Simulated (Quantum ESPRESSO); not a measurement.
# O K ELNES/XANES of NdO (Fm-3m) from DFT

Aim: the near-edge shape at the O K edge of NdO (Fm-3m), and what the core hole does to it.

Calculated with Quantum ESPRESSO 7.5; X-ray absorption near-edge structure, plane-wave PAW LDA, one-electron final states by a Lanczos continued fraction, without spin-orbit coupling.

## Step 1: The structure

It takes space group Fm-3m (No. 225, cubic). Conventional cell: a = 5.052 Å, b = 5.052 Å, c = 5.052 Å, α = 90.00°, β = 90.00°, γ = 90.00°. Nd has 6 O at 2.53 Å nearest. Nearest to O lie 6 Nd at 2.53 Å. Farther neighbours and most contacts between anions are not listed.

Structure file:

```cif
data_structure
_symmetry_space_group_name_H-M 'P 1'
_symmetry_Int_Tables_number 1
_cell_length_a 3.5720
_cell_length_b 3.5720
_cell_length_c 3.5720
_cell_angle_alpha 60.000
_cell_angle_beta 60.000
_cell_angle_gamma 60.000
_cell_volume 32.23
loop_
_atom_site_label
_atom_site_type_symbol
_atom_site_fract_x
_atom_site_fract_y
_atom_site_fract_z
_atom_site_occupancy
Nd1 Nd 0.00000 0.00000 0.00000 1
O2 O 0.50000 0.50000 0.50000 1
```

## Step 2: The field without a hole

A plain self-consistent run shows whether there is a gap, which decides the set-up of the core-hole run.

File scf.in:

```
&control
   calculation='scf', prefix='x', pseudo_dir='../pp', outdir='tmp', tprnfor=.true.
/
&system
   ibrav=0, nat=2, ntyp=2, nbnd=13
   ecutwfc=50, ecutrho=360
   occupations='smearing', smearing='mv', degauss=0.015
/
&electrons
   conv_thr=2.0e-08, electron_maxstep=120
   mixing_beta=0.5
/
ATOMIC_SPECIES
Nd 1.0 Nd.lda-spdn-kjpaw.UPF
O3 1.0 O.lda-n-kjpaw.UPF
CELL_PARAMETERS angstrom
  0.00000000 2.52581700 2.52581700
  2.52581700 0.00000000 2.52581700
  2.52581700 2.52581700 0.00000000
ATOMIC_POSITIONS crystal
Nd   0.00000000 0.00000000 0.00000000
O3   0.50000000 0.50000000 0.50000000
K_POINTS automatic
9 9 9 0 0 0
```

File Nd.lda-spdn-kjpaw.ld1.in:

```
&input
   title='Nd', zed=60., rel=1, iswitch=3, dft='PZ',
   config='[Xe] 4f3.0 5d1.0 6s1.5 6p0.5'
/
&inputp
   file_pseudopw='Nd.lda-spdn-kjpaw.UPF', author='',
   lpaw=.true.,
   pseudotype=3,
   lloc=-1,
   rcloc=2.0,
   which_augfun='PSQ',
   rmatch_augfun_nc=.true.,
   nlcc=.true.,
   new_core_ps=.true.,
   rcore=1.1,
   tm=.true.,
   lgipaw_reconstruction=.true., use_paw_as_gipaw=.true.
/
6
5S  1  0  2.00  0.00  1.40  1.70  0.0
6S  2  0  1.50  0.00  1.40  1.70  0.0
5P  2  1  6.00  0.00  1.40  1.90  0.0
6P  3  1  0.50  0.00  1.40  1.90  0.0
5D  3  2  1.00  0.00  1.40  1.80  0.0
5D  3  2  0.00  2.00  1.40  1.80  0.0
```

File O.lda-n-kjpaw.ld1.in:

```
&input
   title='O', zed=8., rel=1, iswitch=3, dft='PZ',
   config='[He] 2s2 2p4'
/
&inputp
   file_pseudopw='O.lda-n-kjpaw.UPF', author='',
   lpaw=.true.,
   pseudotype=3,
   lloc=-1,
   rcloc=1.1,
   which_augfun='PSQ',
   rmatch_augfun_nc=.true.,
   nlcc=.true.,
   new_core_ps=.true.,
   rcore=0.7,
   tm=.true.,
   lgipaw_reconstruction=.true., use_paw_as_gipaw=.true.
/
4
2S  1  0  2.00  0.00  1.00  1.30  0.0
2S  1  0  0.00  1.00  1.00  1.30  0.0
2P  2  1  4.00  0.00  0.90  1.35  0.0
2P  2  1  0.00  0.05  0.90  1.35  0.0
```

The run is started by

```console
> OMP_NUM_THREADS=1 mpirun --oversubscribe --bind-to none -np 4 pw.x -nk 4 -in scf.in > scf.out
```

Output:

```text
     [... banner and references ...]
using ibrav=0 with symmetry is DISCOURAGED, use correct ibrav instead

     G-vector sticks info
     --------------------

     Using Slab Decomposition

     bravais-lattice index     =            0
     lattice parameter (alat)  =       6.7502  a.u.
     unit-cell volume          =     217.4865 (a.u.)^3
     number of atoms/cell      =            2
     number of atomic types    =            2
     number of electrons       =        17.00
     number of Kohn-Sham states=           13
     kinetic-energy cutoff     =      50.0000  Ry
     charge density cutoff     =     360.0000  Ry
     scf convergence threshold =      2.0E-08
     mixing beta               =       0.5000
     number of iterations used =            8  plain     mixing
     Exchange-correlation= SLA  PZ   NOGX NOGC
                           (   1   1   0   0   0   0   0)

     celldm(1)=   6.750186  celldm(2)=   0.000000  celldm(3)=   0.000000
     celldm(4)=   0.000000  celldm(5)=   0.000000  celldm(6)=   0.000000

     crystal axes: (cart. coord. in units of alat)
               a(1) = (   0.000000   0.707107   0.707107 )
               a(2) = (   0.707107   0.000000   0.707107 )
               a(3) = (   0.707107   0.707107   0.000000 )

     reciprocal axes: (cart. coord. in units 2 pi/alat)
               b(1) = ( -0.707107  0.707107  0.707107 )
               b(2) = (  0.707107 -0.707107  0.707107 )
               b(3) = (  0.707107  0.707107 -0.707107 )

     PseudoPot. #1 for Nd:     Pseudo is Projector augmented-wave + core cor, Zval = 11.0

     ../pp/O.lda-n-kjpaw.UPF
     Pseudo is Projector augmented-wave + core cor, Zval =  6.0
     Shape of augmentation charge: PSQ
     Using radial grid of 1095 points,  4 beta functions with:
                l(1) =   0
                l(2) =   0
                l(3) =   1
                l(4) =   1
     Q(r) pseudized with 0 coefficients

     atomic species   valence    mass     pseudopotential
     Nd               11.00     1.00000     Nd( 1.00)
     O3                6.00     1.00000     O ( 1.00)

     48 Sym. Ops., with inversion, found

   Cartesian axes

     site n.     atom                  positions (alat units)
         1        Nd     tau(   1) = (   0.0000000   0.0000000   0.0000000  )
         2        O3     tau(   2) = (   0.7071068   0.7071068   0.7071068  )

     number of k points=    35  Marzari-Vanderbilt smearing, width (Ry)=  0.0150
                       cart. coord. in units 2pi/alat
        k(    1) = (   0.0000000   0.0000000   0.0000000), wk =   0.0027435
        k(    2) = (   0.0785674   0.0785674  -0.0785674), wk =   0.0219479
        k(    3) = (   0.1571348   0.1571348  -0.1571348), wk =   0.0219479
        k(    4) = (   0.2357023   0.2357023  -0.2357023), wk =   0.0219479
        k(    5) = (   0.3142697   0.3142697  -0.3142697), wk =   0.0219479
[...]
k(   33) = (  -0.0785674  -0.5499719   0.7071068), wk =   0.0658436
        k(   34) = (  -0.0000000  -0.4714045   0.6285394), wk =   0.0658436
        k(   35) = (  -0.0785674  -0.3928371   0.7071068), wk =   0.0658436

     Dense  grid:    25101 G-vectors     FFT dimensions: (  45,  45,  45)

     Smooth grid:    10417 G-vectors     FFT dimensions: (  32,  32,  32)

     Initial potential from superposition of free atoms

     starting charge      16.9777, renormalised to      17.0000
     Starting wfcs are   17 randomized atomic wfcs
     Checking if some PAW data can be deallocated...

     per-process dynamical memory:    29.0 Mb

     Self-consistent Calculation

     iteration #  1     ecut=    50.00 Ry     beta= 0.50
     Davidson diagonalization with overlap
     ethr =  1.00E-02,  avg # of iterations =  2.0

     total energy              =    -526.29170367 Ry
     estimated scf accuracy    <       0.46469415 Ry

     iteration #  2     ecut=    50.00 Ry     beta= 0.50
[...]
ethr =  1.99E-05,  avg # of iterations =  1.2

     total energy              =    -526.50471352 Ry
     estimated scf accuracy    <       0.00042088 Ry

[...]
total energy              =    -526.50492130 Ry
[...]
total energy              =    -526.50491353 Ry
[...]
total energy              =    -526.50492259 Ry
[...]
iteration #  9     ecut=    50.00 Ry     beta= 0.50
     Davidson diagonalization with overlap
     ethr =  3.66E-08,  avg # of iterations =  1.7

     total energy              =    -526.50492235 Ry
     estimated scf accuracy    <       0.00000170 Ry

     iteration # 10     ecut=    50.00 Ry     beta= 0.50
     Davidson diagonalization with overlap
     ethr =  1.00E-08,  avg # of iterations =  2.5

     total energy              =    -526.50492283 Ry
     estimated scf accuracy    <       0.00000004 Ry

     iteration # 11     ecut=    50.00 Ry     beta= 0.50
     Davidson diagonalization with overlap
     ethr =  2.43E-10,  avg # of iterations =  4.3

     End of self-consistent calculation

          k = 0.0000 0.0000 0.0000 (  1291 PWs)   bands (ev):

   -23.8485  -4.6662  -4.3212  -4.3212  -4.3212  10.0665  10.0665  10.0665
    14.5291  15.1735  15.1735  15.1735  17.5151

          k = 0.0786 0.0786-0.0786 (  1303 PWs)   bands (ev):

   -23.8250  -5.3813  -4.3362  -4.3362  -3.6743   9.6658   9.8364   9.8364
    15.0871  15.1509  15.4433  15.4433  17.9487

          k = 0.1571 0.1571-0.1571 (  1317 PWs)   bands (ev):

   -23.7649  -6.1900  -4.3737  -4.3737  -3.0392   8.8653   9.3309   9.3309
    15.1402  16.1973  16.1974  16.5637  19.0287

          k = 0.2357 0.2357-0.2357 (  1308 PWs)   bands (ev):

   -23.6952  -6.8235  -4.4155  -4.4155  -2.6037   8.1391   8.8477   8.8477
    15.5432  17.2352  17.2352  18.1136  20.3620

          k = 0.3143 0.3143-0.3143 (  1305 PWs)   bands (ev):

   -23.6489  -7.1713  -4.4424  -4.4424  -2.3853   7.7247   8.5688   8.5688
    16.0206  18.0787  18.0787  19.0897  21.5872

          k = 0.1571 0.0000-0.0000 (  1299 PWs)   bands (ev):

[...]
k =-0.2357-0.3928 0.3928 (  1298 PWs)   bands (ev):

[...]
k =-0.1571-0.3143 0.3143 (  1299 PWs)   bands (ev):

[...]
k =-0.0786-0.2357 0.2357 (  1302 PWs)   bands (ev):

[...]
k =-0.0000-0.1571 0.1571 (  1311 PWs)   bands (ev):

[...]
k =-0.1571-0.4714 0.4714 (  1287 PWs)   bands (ev):

[...]
k = 0.3143 0.1571-0.0000 (  1307 PWs)   bands (ev):

[...]
k = 0.3928 0.2357-0.0786 (  1299 PWs)   bands (ev):

[...]
k = 0.4714 0.1571-0.0000 (  1291 PWs)   bands (ev):

[...]
k = 0.0000-0.3143 0.4714 (  1305 PWs)   bands (ev):

[...]
k =-0.0786-0.5500 0.7071 (  1302 PWs)   bands (ev):

   -23.5874  -5.9726  -5.2815  -4.9661  -3.7970   9.4947   9.9210  10.0047
    12.9500  17.8405  18.4218  20.1164  20.4990

          k =-0.0000-0.4714 0.6285 (  1286 PWs)   bands (ev):

   -23.5814  -6.0448  -5.5115  -4.9634  -3.4291   8.9967   9.7809  10.0073
    13.8696  17.0699  18.2568  20.3407  20.7626

          k =-0.0786-0.3928 0.7071 (  1297 PWs)   bands (ev):

   -23.5837  -6.1942  -5.2298  -5.2056  -3.2134   8.7063   9.7892   9.9133
    14.7591  15.9493  18.3115  20.4263  21.0833

     the Fermi energy is    14.7225 ev

!    total energy              =    -526.50492285 Ry
     total all-electron energy =    -19384.360349 Ry
     estimated scf accuracy    <       0.00000001 Ry
     smearing contrib. (-TS)   =      -0.00026431 Ry
     internal energy E=F+TS    =    -526.50465854 Ry

     The total energy is F=E-TS. E is the sum of the following terms:
     one-electron contribution =      -3.61912121 Ry
     hartree contribution      =      13.97615607 Ry
     xc contribution           =     -75.81344166 Ry
     ewald contribution        =     -90.47240341 Ry
     one-center paw contrib.   =    -370.57584833 Ry

     convergence has been achieved in  11 iterations

     Forces acting on atoms (cartesian axes, Ry/au):

     atom    1 type  1   force =     0.00000000   -0.00000000   -0.00000000
     atom    2 type  2   force =    -0.00000000    0.00000000    0.00000000

     Total force =     0.000000     Total SCF correction =     0.000000

     XML data file, charge density, pseudopotentials, collected wavefunctions

=------------------------------------------------------------------------------=
   JOB DONE.
=------------------------------------------------------------------------------=
```

It took 4 s on 4 MPI ranks of Intel Xeon Platinum 8488C (Sapphire Rapids), shared host; peak memory 0.08 GiB; 15 s of CPU time.

Absorbing atoms carry a label of their own (element plus a letter or digit), as the spectrum program needs them as separate species.

The mesh shows no gap, so the system is treated as a metal and the core electron is put at the Fermi level (neutral cell).

## Step 3: Spectrum without a core hole, O atom 2

Without a hole the spectrum is the empty density of states of the right symmetry on the absorber, weighted by matrix elements. It needs only the small cell and serves as the baseline.

The absorber has 6 Nd at 2.53 Å (octahedral, site symmetry m-3m).

File xspectra.in:

```
&input_xspectra
   calculation='xanes_dipole', edge='K'
   prefix='x', outdir='tmp', xiabs=2, xe0=14.7225
   xonly_plot=.false., x_save_file='xanes.sav'
   xniter=3000, xcheck_conv=20, xerror=0.005
   xcoordcrys=.false., xepsilon(1)=1, xepsilon(2)=0, xepsilon(3)=0
/
&plot
   xnepoint=413, xemin=-10, xemax=45, terminator=.true., cut_occ_states=.true.
   xgamma=0.4
/
&pseudos
   filecore='../O.wfc'
/
&cut_occ
   cut_desmooth=0.1, cut_stepl=0.05, cut_stepu=0.05, cut_ierror=1e-5
/
10 10 10 0 0 0
```

The run is started by

```console
> OMP_NUM_THREADS=1 mpirun --oversubscribe --bind-to none -np 4 xspectra.x -nk 4 -in xspectra.in > xspectra.out
```

Output:

```text
     [... banner and references ...]
Reading input_file

     calculation: xanes_dipole

     xepsilon  [cartesian coordinates]:   1.000000   0.000000   0.000000

     xonly_plot: FALSE
        => complete calculation: Lanczos + spectrum plot

     filecore (core-wavefunction file): ../O.wfc

     main plot parameters:
        cut_occ_states: TRUE
        gamma_mode:  constant
        -> using xgamma [eV]:  0.40
        xemin [eV]: -10.00
        xemax [eV]:  45.00
        xnepoint:  413
        xe0 [eV]:  14.722500 (energy zero read in input file)

[...]
Results of STEP 1 successfully written in x_save_file
     x_save_file name:
     ->  xanes.sav
     x_save_file version:  2

     ... End STEP 1 ...

     ... Begin STEP 2 ...

     The spectrum is calculated using the following parameters:
        xe0 [eV]:   14.7225
        the occupied states are elimintate from the spectrum
        xemin [eV]: -10.00
        xemax [eV]:  45.00
        xnepoint:  413
        constant broadening parameter [eV]:    0.400
        Core level energy [eV]:  -543.1
         (from electron binding energy of neutral atoms in X-ray data booklet)

     Cross-section successfully written in xanes.dat

     ... End STEP 2 ...

                                END JOB XSpectra
```

It took 23 s on 4 MPI ranks; peak memory 0.12 GiB; 90 s of CPU time.

The O K spectrum, O atom 2, no core hole (energy from the energy zero of the input (xe0, at the border of filled and empty states); intensity scaled to a mean of 1 over the first 20 eV; the points at xe0, where the cut of filled states can leave a spike, are interpolated):

| E (eV) | intensity |
| --- | --- |
| -2.0 | 0.08 |
| -1.5 | 0.10 |
| -1.0 | 0.15 |
| -0.5 | 0.27 |
| 0.0 | 0.61 |
| 0.5 | 0.97 |
| 1.0 | 1.24 |
| 1.5 | 1.29 |
| 2.0 | 1.46 |
| 2.5 | 1.60 |
| 3.0 | 1.25 |
| 3.5 | 1.28 |
| 4.0 | 1.40 |
| 4.5 | 1.31 |
| 5.0 | 1.21 |
| 5.5 | 1.41 |
| 6.0 | 1.91 |
| 6.5 | 2.24 |
| 7.0 | 1.32 |
| 7.5 | 0.92 |
| 8.0 | 0.70 |
| 8.5 | 0.81 |
| 9.0 | 0.99 |
| 9.5 | 0.79 |
| 10.0 | 0.77 |
| 10.5 | 0.48 |
| 11.0 | 0.39 |
| 11.5 | 0.48 |
| 12.0 | 0.58 |
| 12.5 | 0.49 |
| 13.0 | 0.37 |
| 13.5 | 0.32 |
| 14.0 | 0.27 |
| 14.5 | 0.27 |
| 15.0 | 0.33 |
| 15.5 | 0.44 |
| 16.0 | 0.71 |
| 16.5 | 0.78 |
| 17.0 | 0.84 |
| 17.5 | 1.01 |
| 18.0 | 1.07 |
| 18.5 | 1.27 |
| 19.0 | 1.99 |
| 19.5 | 2.04 |
| 20.0 | 1.24 |
| 20.5 | 0.92 |
| 21.0 | 0.79 |
| 21.5 | 0.68 |
| 22.0 | 0.72 |
| 22.5 | 0.68 |
| 23.0 | 0.54 |
| 23.5 | 0.44 |
| 24.0 | 0.34 |
| 24.5 | 0.31 |
| 25.0 | 0.31 |
| 25.5 | 0.30 |
| 26.0 | 0.31 |
| 26.5 | 0.34 |
| 27.0 | 0.29 |
| 27.5 | 0.27 |
| 28.0 | 0.37 |
| 28.5 | 0.41 |
| 29.0 | 0.44 |
| 29.5 | 0.48 |
| 30.0 | 0.58 |
| 30.5 | 0.61 |
| 31.0 | 0.68 |
| 31.5 | 0.67 |
| 32.0 | 0.60 |

Main maxima below 24 eV (height): 1.2 eV (1.33), 2.4 eV (1.62), 4.0 eV (1.40), 6.4 eV (2.33), 8.8 eV (1.02) and 19.2 eV (2.21). A K edge sees empty p states on the absorber.

## Step 4: Another broadening

The final state's lifetime shortens with energy, so measured features broaden above the edge; the saved Lanczos coefficients are redrawn with a width that grows.

File xspectra_plot.in:

```
&input_xspectra
   calculation='xanes_dipole', edge='K'
   prefix='x', outdir='tmp', xiabs=2, xe0=14.7225
   xonly_plot=.true., x_save_file='xanes.sav'
   xniter=3000, xcheck_conv=20, xerror=0.005
   xcoordcrys=.false., xepsilon(1)=1, xepsilon(2)=0, xepsilon(3)=0
/
&plot
   xnepoint=413, xemin=-10, xemax=45, terminator=.true., cut_occ_states=.true.
   gamma_mode='variable', gamma_energy(1)=4, gamma_energy(2)=25, gamma_value(1)=0.3, gamma_value(2)=2.5
/
&pseudos
   filecore='../O.wfc'
/
&cut_occ
   cut_desmooth=0.1, cut_stepl=0.05, cut_stepu=0.05, cut_ierror=1e-5
/
10 10 10 0 0 0
```

The run is started by

```console
> OMP_NUM_THREADS=1 xspectra.x -in xspectra_plot.in > xspectra_plot.out
```

Output:

```text
     [... banner and references ...]
Reading input_file
     -------------------------------------------------------------------------

     calculation: xanes_dipole

     xonly_plot: TRUE
        => only the spectrum plot

     main plot parameters:
        cut_occ_states: TRUE
        gamma_mode:  variable
        -> first, constant up to point ( 4.00, 0.30) [eV]
        -> then, linear up to point (25.00, 2.50) [eV]
        -> finally, constant up to xemax
        xemin [eV]: -10.00
        xemax [eV]:  45.00
        xnepoint:  413
[...]
xemin [eV]: -10.00
        xemax [eV]:  45.00
        xnepoint:  413
        energy-dependent broadening parameter:
         -> first, constant up to point ( 4.00, 0.30) [eV]
         -> then, linear up to point (25.00, 2.50) [eV]
         -> finally, constant up to xemax
        Core level energy [eV]:  -543.1
         (from electron binding energy of neutral atoms in X-ray data booklet)

     Cross-section successfully written in xanes.dat

     -------------------------------------------------------------------------
                                END JOB XSpectra
     -------------------------------------------------------------------------
[key lines of the parts left out:]
Fermi level [eV]:  15.0871
```

The job ended after 7.9 s (1 MPI rank; peak memory 0.1 GiB).

With a Lorentzian half width 0.3 eV up to 4 eV, rising linearly to 2.5 eV at 25 eV, the maxima are 1.2 eV (1.48), 2.4 eV (1.80), 3.9 eV (1.50), 6.3 eV (2.08), 8.8 eV (0.91) and 19.1 eV (1.10).

## Step 5: Supercell without a hole, the energy reference

The photon energy needs a difference of total energies, so the cell and mesh of the coming hole run are first run without a hole.

File scf.in:

```
&control
   calculation='scf', prefix='x', pseudo_dir='../pp', outdir='tmp', tprnfor=.true.
/
&system
   ibrav=0, nat=12, ntyp=2, nbnd=63
   ecutwfc=50, ecutrho=360
   occupations='smearing', smearing='mv', degauss=0.015
/
&electrons
   conv_thr=1.2e-07, electron_maxstep=120
   mixing_beta=0.5
/
ATOMIC_SPECIES
Nd 1.0 Nd.lda-spdn-kjpaw.UPF
O 1.0 O.lda-n-kjpaw.UPF
CELL_PARAMETERS angstrom
  2.52581700 5.05163400 2.52581700
  5.05163400 -2.52581700 -2.52581700
  -2.52581700 5.05163400 -2.52581700
ATOMIC_POSITIONS crystal
Nd   0.00000000 0.00000000 0.00000000
Nd   0.50000000 0.33333333 0.16666667
Nd   0.00000000 0.66666667 0.33333333
Nd   0.00000000 0.33333333 0.66666667
Nd   0.50000000 0.66666667 0.83333333
Nd   0.50000000 0.00000000 0.50000000
O    0.75000000 0.00000000 0.75000000
O    0.25000000 0.33333333 0.91666667
O    0.75000000 0.66666667 0.08333333
O    0.75000000 0.33333333 0.41666667
O    0.25000000 0.66666667 0.58333333
O    0.25000000 0.00000000 0.25000000
K_POINTS automatic
5 5 5 0 0 0
```

The run is started by

```console
> OMP_NUM_THREADS=1 mpirun --oversubscribe --bind-to none -np 4 pw.x -nk 4 -in scf.in > scf.out
```

Output:

```text
     [... banner and references ...]
[banner, memory and clock lines left out]
Found identity + (  0.5000  0.3333  0.1667) symmetry
     This is a supercell, fractional translations are disabled
     using ibrav=0 with symmetry is DISCOURAGED, use correct ibrav instead

     G-vector sticks info

     bravais-lattice index     =            0
     lattice parameter (alat)  =      11.6917  a.u.
     unit-cell volume          =    1304.9188 (a.u.)^3
[...]
atom    3 type  1   force =    -0.00000066    0.00000000    0.00000066
[...]
atom   11 type  2   force =     0.00000067   -0.00000003   -0.00000086
     atom   12 type  2   force =    -0.00000005   -0.00000015   -0.00000005

     Total force =     0.000004     Total SCF correction =     0.000013
     SCF correction compared to forces is large: reduce conv_thr to get better values

     XML data file, charge density, pseudopotentials, collected wavefunctions
[key lines of the parts left out:]
!    total energy              =   -3159.02819245 Ry
the Fermi energy is    14.6513 ev
convergence has been achieved in  14 iterations
```

The job ended after 2.1 min (4 MPI ranks; peak memory 0.36 GiB).

Reference energy: -1582425.931 eV with the cores included.

(Part 1 of 3 ends here.)

[Banner, clock and machine lines of the logs are left out without a mark of their own.]

[Logs are printed without paths, hosts, clocks, repeated set-up lines and the standing remarks that a program may print on its own settings, such as how far it seeks lower states.]

[Hosts, paths, dates, database ids (printed as entryN), source tags and the programs' standing remarks are cut or masked in the printed files.]

[Lists of maxima count a maximum above −3 eV only where it reaches 4 % of the highest in the window and stands out from its surroundings by 2 % of it (1.5 % where it reaches 55 %); shoulders and weaker maxima are passed over, and of the rest the first, up to two pre-edge ones and the few strongest are named.]
